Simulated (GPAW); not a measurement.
# Near-edge structure at the N K edge of N on a P site in P

What would an atomic-resolution core-loss or X-ray measurement see at and around this defect? System: N on a P site in P.

Method: X-ray absorption from dipole matrix elements to empty bands, plane-wave PAW PBE, in GPAW 26.7.0.

**1. Starting point**

The cell holds 16 atoms: 1 N and 15 P. Cell: a = 7.029 Å, b = 7.029 Å, c = 7.227 Å, α = 67.8°, β = 112.2°, γ = 102.9°. It derives from P. N on a P site, neutral, in a 16-site supercell of P.

**2. Relaxation**

The cell was built by hand, so its atoms are relaxed first: near-edge features follow bond lengths closely.

Contents of relax.py:

```python
import numpy as np
from ase import Atoms
from ase.parallel import parprint, paropen
from gpaw import GPAW, PW, FermiDirac, Mixer, MixerDif, setup_paths
from ase.optimize import BFGS

atoms = Atoms('NP15',
    cell=[[-1.6582, 5.242, -4.3793],
     [1.6582, -5.242, -4.3793],
     [-4.9746, -5.242, 0]],
    scaled_positions=[[0.7394768, 0.8375412, 0.6948277],
     [0.241555, 0.339125, 0.69919],
     [0.991555, 0.589125, 0.19919],
     [0.491555, 0.089125, 0.19919],
     [0.714125, 0.366555, 0.55081],
     [0.214125, 0.866555, 0.55081],
     [0.964125, 0.116555, 0.05081],
     [0.464125, 0.616555, 0.05081],
     [0.5072007, 0.9105274, 0.797115],
     [0.008445, 0.410875, 0.80081],
     [0.758445, 0.660875, 0.30081],
     [0.258445, 0.160875, 0.30081],
     [0.535875, 0.383445, 0.94919],
     [0.034189, 0.8786297, 0.9474729],
     [0.7883442, 0.1300395, 0.4520794],
     [0.285875, 0.633445, 0.44919]],
    pbc=True)
atoms.calc = GPAW(legacy_gpaw=True, mode=PW(450), xc='PBE', setups={},
    kpts={'size': (3, 3, 3), 'gamma': True}, occupations=FermiDirac(0.08),
    charge=0, mixer=Mixer(0.1, 5, 50), maxiter=150,
    convergence={'density': 0.0001}, txt='relax.txt')
steps = []
opt = BFGS(atoms, logfile='-')
opt.attach(lambda: steps.append([atoms.get_potential_energy(), float(np.linalg.norm(atoms.get_forces(), axis=1).max())]))
done = opt.run(fmax=0.06, steps=35)
out = dict(done=bool(done), steps=steps, frac=atoms.get_scaled_positions().tolist())
import json
with paropen('out.json', 'w') as f:
    json.dump(out, f)
```

On the command line:

```bash
$ OMP_NUM_THREADS=1 mpirun -n 4 gpaw python relax.py
```

Numbers of over 12 decimals in the logs are rounded to 6 here.

The program printed:

```text
Input parameters:
  convergence: {density: 0.0001}
  kpts: {gamma: True,
         size: (3, 3, 3)}
  maxiter: 150
  mixer: {backend: pulay,
          beta: 0.1,
          method: separate,
          nmaxold: 5,
          weight: 50}
  mode: {ecut: 450.000000,
         name: pw}
  occupations: {fixmagmom: False,
                name: fermi-dirac,
                width: 0.08}
  xc: PBE

Initialize ...

[...]
14 P    -0.03840   -0.02758    0.02156
 15 P     0.01246    0.00161    0.04265
Step     Time          Energy          fmax
BFGS:    0 22:59:32      -84.447420        3.302940
BFGS:    1 22:59:56      -84.780630        3.033535
BFGS:    2 23:00:28      -85.885392        1.595516
BFGS:    3 23:00:58      -86.122736        1.387447
[...]
BFGS:   15 23:04:53      -86.377487        0.080983
BFGS:   16 23:05:09      -86.378513        0.051958
[key lines of the parts left out:]
Converged after 8 iterations.
Dipole moment: (-2.949856, 13.875921, -6.515471) |e|*Ang
Free energy:    -86.378513
Fermi level: 6.27840
```

Run time: 6.2 min. Hardware: 4 MPI ranks of Arm Neoverse V2, shared host; peak memory 0.3 GiB.

In 16 steps the energy fell by 1936 meV (energies extrapolated to zero smearing) and the largest force to 0.052 eV/Å. Atom 1 (N; the text counts from 1, the script from 0) is among those that moved most, by 0.52 Å.

**3. Ground state of the crystal**

A plain self-consistent run shows whether there is a gap, which decides the set-up of the core-hole run.

Contents of scf.py:

```python
import numpy as np
from ase import Atoms
from ase.parallel import parprint, paropen
from gpaw import GPAW, PW, FermiDirac, Mixer, MixerDif, setup_paths
from gpaw.test import gen
setup_paths.insert(0, '.')
gen('N', name='nch1s', xcname='PBE', corehole=(1, 0, 0), write_xml=True)
from gpaw.mpi import world
world.barrier()

atoms = Atoms('NP15',
    cell=[[-1.6582, 5.242, -4.3793],
     [1.6582, -5.242, -4.3793],
     [-4.9746, -5.242, 0]],
    scaled_positions=[[0.7430585, 0.899731, 0.7195079],
     [0.24188, 0.3348887, 0.6983238],
     [0.9816669, 0.5844651, 0.1910036],
     [0.491628, 0.0765358, 0.2027961],
     [0.7108443, 0.3617732, 0.5513489],
     [0.2297347, 0.8621669, 0.5524773],
     [0.9603121, 0.1157685, 0.0516473],
     [0.4717086, 0.6209674, 0.0397334],
     [0.5288018, 0.9156391, 0.7943155],
     [0.006474, 0.4107291, 0.7996695],
     [0.7592511, 0.656197, 0.3039935],
     [0.2594907, 0.1580272, 0.2961979],
     [0.5440402, 0.3777028, 0.9498648],
     [0.9961325, 0.8860951, 0.916589],
     [0.7831238, 0.0981065, 0.4860842],
     [0.2890513, 0.6295814, 0.4397967]],
    pbc=True)
atoms.calc = calc = GPAW(legacy_gpaw=True, mode=PW(450), xc='PBE', setups={0: 'nch1s'},
    kpts={'size': (3, 3, 4), 'gamma': True}, occupations=FermiDirac(0.05),
    charge=0, mixer=Mixer(0.1, 5, 50), maxiter=150,
    convergence={'density': 0.0001}, txt='scf.txt')
energy = atoms.get_potential_energy() + calc.get_reference_energy()
ef = calc.get_fermi_level()
out = dict(energy=energy, fermi=ef, forces=atoms.get_forces().tolist())
parprint(f'all-electron energy {energy:.4f} eV, Fermi level {ef:.4f} eV')
ev = np.array([[calc.get_eigenvalues(k, s) for k in range(len(calc.get_ibz_k_points()))] for s in range(calc.get_number_of_spins())])
out['homo'], out['lumo'], out['counts'] = ev[ev < ef].max(), ev[ev > ef].min(), sorted(set((ev < ef).sum((0, 2)).tolist()))
out['filled'] = (ev[:, 0] < ef).sum(1).tolist()
import json
with paropen('out.json', 'w') as f:
    json.dump(out, f)
```

On the command line:

```bash
$ OMP_NUM_THREADS=1 mpirun -n 4 gpaw python scf.py
```

The program printed:

```text
Input parameters:
  convergence: {density: 0.0001}
  kpts: {gamma: True,
         size: (3, 3, 4)}
  maxiter: 150
  mixer: {backend: pulay,
          beta: 0.1,
          method: separate,
          nmaxold: 5,
          weight: 50}
  mode: {ecut: 450.000000,
         name: pw}
  occupations: {fixmagmom: False,
                name: fermi-dirac,
                width: 0.05}
  setups: {0: nch1s}
  xc: PBE

Initialize ...

[... PAW data sets ...]

Reference energy: -141025.426478  # eV

Spin-paired calculation

[... convergence settings ...]
Symmetries present (total): 1
  [... symmetry matrices ...]

36 k-points: 3 x 3 x 4 Monkhorst-Pack grid + [0.000000,0.000000,1/8]
19 k-points in the irreducible part of the Brillouin zone
       k-points in crystal coordinates                weights
   0:     0.00000000    0.00000000    0.00000000          1/36
   1:     0.00000000    0.00000000    0.25000000          2/36
   2:     0.00000000    0.00000000    0.50000000          1/36
   3:     0.00000000    0.33333333   -0.25000000          2/36
   4:     0.00000000    0.33333333    0.00000000          2/36
   5:     0.00000000    0.33333333    0.25000000          2/36
   6:     0.00000000    0.33333333    0.50000000          2/36
   7:     0.33333333   -0.33333333   -0.25000000          2/36
   8:     0.33333333   -0.33333333    0.00000000          2/36
   9:     0.33333333   -0.33333333    0.25000000          2/36
          ...
  18:     0.33333333    0.33333333    0.50000000          2/36

Wave functions: Plane wave expansion
  Cutoff energy: 450.000 eV
  Number of coefficients (min, max): 6590, 6618
  Pulay-stress correction: 0.000000 eV/Ang^3 (de/decut=0.000000)
  Using FFTW library
  Wavefunction extrapolation:
    Improved wavefunction reuse through dual PAW basis

Occupation numbers: Fermi-Dirac:
  width: 0.0500  # eV

Eigensolver
   Davidson(niter=2)

Densities:
  Coarse grid: 35*35*36 grid
  Fine grid: 70*70*72 grid
  Total Charge: 0.000000

Density mixing:
  Method: separate
  Backend: pulay
  Linear mixing parameter: 0.1
  old densities: 5
  Width of damping distribution: 1.1
  Damping of long wavelength oscillations: 50

[... Hamiltonian set-up ...]
Number of atoms: 16
Number of atomic orbitals: 64
Number of bands in calculation: 52
Number of valence electrons: 80
Bands to converge: occupied

... initialized

Initializing position-dependent things.

Density initialized from atomic densities
Creating initial wave functions:
  52 bands from LCAO basis set

                    P
                   P  P
               P

           P P
              P        P
        P        PP P

               P

           PN
         P

Atomic positions and initial magnetic moments

Positions:
   0 N     -3.319470   -4.592938   -7.194268    ( 0.0000,  0.0000,  0.0000)
   1 P     -3.319655   -4.148165   -2.525843    ( 0.0000,  0.0000,  0.0000)
   2 P     -1.608807    1.080891   -6.858562    ( 0.0000,  0.0000,  0.0000)
   3 P     -1.697135    1.112856   -2.488160    ( 0.0000,  0.0000,  0.0000)
   4 P     -3.321570   -1.060340   -4.697314    ( 0.0000,  0.0000,  0.0000)
   5 P     -1.699655   -6.211296   -4.781765    ( 0.0000,  0.0000,  0.0000)
   6 P     -1.657347    4.156362   -4.712480    ( 0.0000,  0.0000,  0.0000)
[...]
13 P     -4.742128   -4.227943   -8.242839    ( 0.0000,  0.0000,  0.0000)
  14 P     -3.553970    1.042807   -3.859172    ( 0.0000,  0.0000,  0.0000)
  15 P     -1.623146   -4.090473   -4.022968    ( 0.0000,  0.0000,  0.0000)

Unit cell:
           periodic     x           y           z      points  spacing
  1. axis:    yes   -1.658200    5.242000   -4.379300    35     0.1851
  2. axis:    yes    1.658200   -5.242000   -4.379300    35     0.1851
  3. axis:    yes   -4.974600   -5.242000    0.000000    36     0.1757

  Lengths:   7.028973   7.028973   7.226701
  Angles:   67.755193 112.244807 102.923706

Effective grid spacing dv^(1/3) = 0.1904

iter:   1   -87.152230
iter:   2   -86.964746   -1.27  -0.96
iter:   3   -86.518588   -1.57  -1.01
iter:   4   -86.439120   -2.52  -1.22
iter:   5   -86.410138   -2.41  -1.42
iter:   6   -86.390138   -2.98  -1.97
iter:   7   -86.384022c  -3.57  -2.26
iter:   8   -86.385382c  -3.60  -2.44
iter:   9   -86.381772c  -3.72  -2.69
iter:  10   -86.381614c  -5.46  -2.96
iter:  11   -86.381530c  -4.85  -3.07
iter:  12   -86.381518c  -4.94  -3.27
iter:  13   -86.381618c  -4.74  -3.35
iter:  14   -86.381455c  -5.39  -3.40
iter:  15   -86.381458c  -5.67  -3.66
iter:  16   -86.381452c  -5.98  -3.85
iter:  17   -86.381447c  -7.10  -4.07c
iter:  18   -86.381447c  -7.31  -4.37c
iter:  19   -86.381447c  -7.45c -4.53c

Converged after 19 iterations.

Dipole moment: (-2.949913, 13.875683, -6.515178) |e|*Ang

Energy contributions relative to reference atoms: (reference = -141025.426478)

Kinetic:        +74.984824
Potential:      -72.746356
External:        +0.000000
XC:             -88.247633
Entropy (-ST):   -0.000193
Local:           -0.372185
SIC:             +0.000000
--------------------------
Free energy:    -86.381543
Extrapolated:   -86.381447

Showing only first 2 kpts
 Kpt  Band  Eigenvalues  Occupancy
  0    38      4.87553    2.00000
  0    39      5.06791    2.00000
  0    40      6.88205    0.00003
  0    41      7.11186    0.00000

  1    38      4.94212    2.00000
  1    39      5.18854    2.00000
  1    40      6.71720    0.00092
  1    41      7.30124    0.00000

Fermi level: 6.33307

Gap: 0.643 eV
Transition (v -> c):
  (s=0, k=10, n=39, [0.33, -0.33, 0.50]) -> (s=0, k=9, n=40, [0.33, -0.33, 0.25])
Direct/indirect transitions are different
Direct gap: 0.780 eV
Transition at: (s=0, k=10, n=39, [0.33, -0.33, 0.50])

Forces in eV/Ang:
  0 N     0.01550    0.02543   -0.01732
  1 P    -0.00091    0.00277   -0.01770
  2 P     0.01687   -0.00777   -0.02666
  3 P    -0.01493    0.00270   -0.02441
  4 P    -0.01038   -0.00408    0.01918
  5 P     0.02030   -0.00813    0.01370
  6 P     0.01214    0.00138    0.01256
[...]
13 P     0.02013   -0.04054    0.01346
 14 P    -0.04398   -0.02830    0.01755
 15 P     0.01065    0.00260    0.03817
Scalar-relativistic atomic PBE calculation for N (Nitrogen, Z=7)
Core hole in 1s state (1s occupation: 2.0)
300 radial gridpoints.
|------------------------------------------------|
|------------------------------------------------|
[... the atom generator's iteration count ...]

Energy contributions:
-------------------------
Kinetic:      +54.339986
XC:            -6.566540
Potential:   -102.225710
-------------------------
Total:        -54.452265

state      eigenvalue         ekin         rmax
-----------------------------------------------
1s^2.0 :   -14.137683    22.057244        0.148
2s^2.0 :    -0.682897     2.376541        1.013
2p^3.0 :    -0.260504     1.824138        0.974
-----------------------------------------------
(units: Bohr and Hartree)

Generating PAW setup
Kinetic energy of the core from tauc = 44.141722
Cutoffs:
rc(s)=1.140
rc(p)=1.000
rc(d)=1.090
rc(vbar)=1.120
rc(comp)=1.090
rc(nct)=1.140

Kinetic energy of the core states: 44.114489
Charge: 0.0
Core electrons: 2.0
Valence electrons: 5.0
Pseudo-core charge: 0.012446
Shape function alpha=8.417
Pseudo-electron charge 5.019651
state    eigenvalue         norm
--------------------------------
2s(2) :    -0.682897     1.073459
*s    :     0.317103
2p(3) :    -0.260504     0.953429
*p    :     0.739496
*d    :     0.000000
--------------------------------

Diagonalizing with gridspacing h=0.050

state   all-electron     PAW
-------------------------------
2s:      -0.682897    -0.683965
2p:      -0.260504    -0.262602
*d:                    0.047814
*f:                    0.075943
-------------------------------
all-electron energy -141111.8079 eV, Fermi level 6.3331 eV
```

It took 50 s on 4 MPI ranks; peak memory 0.3 GiB.

The mesh shows a gap of 0.64 eV. The excited electron is kept all the same, which keeps the cell neutral.

**4. Cell without a hole, the energy reference**

The photon energy needs a difference of total energies, so the cell and mesh of the coming hole run are first run without a hole.

scf.py, as its differences from that of step 3:

```diff
@@ -32,3 +32,3 @@
 atoms.calc = calc = GPAW(legacy_gpaw=True, mode=PW(450), xc='PBE', setups={0: 'nch1s'},
-    kpts={'size': (3, 3, 4), 'gamma': True}, occupations=FermiDirac(0.05),
+    kpts={'size': (3, 3, 3), 'gamma': True}, occupations=FermiDirac(0.02),
     charge=0, mixer=Mixer(0.1, 5, 50), maxiter=150,
```

The program printed:

```text
Input parameters:
  convergence: {density: 0.0001}
  kpts: {gamma: True,
         size: (3, 3, 3)}
  maxiter: 150
  mixer: {backend: pulay,
          beta: 0.1,
          method: separate,
          nmaxold: 5,
          weight: 50}
  mode: {ecut: 450.000000,
         name: pw}
  occupations: {fixmagmom: False,
                name: fermi-dirac,
                width: 0.02}
  setups: {0: nch1s}
  xc: PBE

[...]
2s(2) :    -0.682897     1.073459
*s    :     0.317103
2p(3) :    -0.260504     0.953429
*p    :     0.739496
*d    :     0.000000
--------------------------------

Diagonalizing with gridspacing h=0.050

state   all-electron     PAW
-------------------------------
2s:      -0.682897    -0.683965
2p:      -0.260504    -0.262602
*d:                    0.047814
*f:                    0.075943
-------------------------------
all-electron energy -141111.8044 eV, Fermi level 6.3080 eV
[key lines of the parts left out:]
Converged after 19 iterations.
Dipole moment: (-2.949457, 13.876679, -6.514813) |e|*Ang
Free energy:    -86.377904
Fermi level: 6.30797
```

Wall time 42 s (4 MPI ranks); peak memory 0.3 GiB; 2.8 min of CPU time.

Reference energy: -141111.804 eV with the cores included.

(Continued in part 2 of 3.)

[Banner, clock and machine lines of the logs are left out without a mark of their own.]

[Logs are printed without paths, hosts, clocks, repeated set-up lines and the standing remarks that a program may print on its own settings, such as how far it seeks lower states.]

[Hosts, paths, dates, database ids (printed as entryN), source tags and the programs' standing remarks are cut or masked in the printed files.]

[Lists of maxima count a maximum above −3 eV only where it reaches 4 % of the highest in the window and stands out from its surroundings by 2 % of it (1.5 % where it reaches 55 %); shoulders and weaker maxima are passed over, and of the rest the first, up to two pre-edge ones and the few strongest are named.]
